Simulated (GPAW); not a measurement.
# A resonance of the Se K edge of HgSe (F-43m) against bond length

The cell was scaled uniformly, with the atoms at fixed fractional places, and the Se K spectrum of atom 2 (4 Hg at 2.63 Å (tetrahedral, site symmetry -43m) at V × 1) was computed each time (GPAW, LDA, excited-electron core hole (neutral cell), 8-atom cell with 6.1 Å between holes, 3×3×3 k points, dipole transitions, Gaussian full width 2.33 eV up to 4 eV, rising linearly to 3.5 eV at 25 eV, without spin-orbit coupling). One of the maxima over 12 eV that can be followed through the series is drawn at random; its energy counts from each run's own zero, the lowest empty level, and is refined by a parabola through three grid points.

| volume | nearest distance R (Å) | maximum (eV) |
| --- | --- | --- |
| V × 1 | 2.632 | 22.11 |
| V × 1.03 | 2.658 | ? |
| V × 1.06 | 2.683 | 21.58 |
| V × 1.09 | 2.709 | 21.33 |

**Question.** A scattering resonance should follow E = a + b/R². Fit this to the given rows and predict the maximum at V × 1.03.

With x = 1/R²: 0.14435, 0.13892 and 0.13626 Å⁻², mean 0.13984; the mean of E is 21.673 eV. Σ(x − x̄)(E − Ē) = 0.003284 and Σ(x − x̄)² = 3.4e-05, so b = 96.6 eV Å² and a = 21.673 − 96.6 × 0.13984 = 8.17 eV. The line passes the given rows within 0.00 eV. At R = 2.658 Å, x = 0.14154 and E = 21.84 eV. The run gives 21.84 eV: the interpolation misses by -0.00 eV, against a total move of 0.78 eV over the series. The offset a shouldn't be read as the rule's energy origin: the zero itself moves with volume. Over so small a range of R any smooth trend fits this form. The script folds with a Gaussian, whereas the core hole's own line is a Lorentzian, so the onset is too steep and the first peak too high. The unit cell's mesh shows no gap over 0.35 eV. That is right for a metallic compound; for a small-gap or correlated insulator it would be the fault of the functional or of the assumed magnetic order, and the hole would be screened too well.

Measured cost of this study's runs, whether or not they are used above (GPAW, LDA, HgSe, cutoff 430 eV), all on 2 MPI ranks of Arm Neoverse V2, shared host:

| run | atoms | k-mesh | spectrum's k-mesh | empty bands | core hole | wall time |
| --- | --- | --- | --- | --- | --- | --- |
| SCF | 2 | 7×7×7 | – | – | – | 6.2 s |
| core-level spectrum | 8 | 3×3×3 | 3×3×3 | 136 | XCH | 76 s |
| core-level spectrum | 8 | 3×3×3 | 3×3×3 | 140 | XCH | 81 s |
| core-level spectrum | 8 | 3×3×3 | 3×3×3 | 144 | XCH | 81 s |
| core-level spectrum | 8 | 3×3×3 | 3×3×3 | 148 | XCH | 86 s |

[Hosts, paths, dates, database ids (printed as entryN), source tags and the programs' standing remarks are cut or masked in the printed files.]

[Lists of maxima count a maximum above −3 eV only where it reaches 4 % of the highest in the window and stands out from its surroundings by 2 % of it (1.5 % where it reaches 55 %); shoulders and weaker maxima are passed over, and of the rest the first, up to two pre-edge ones and the few strongest are named.]
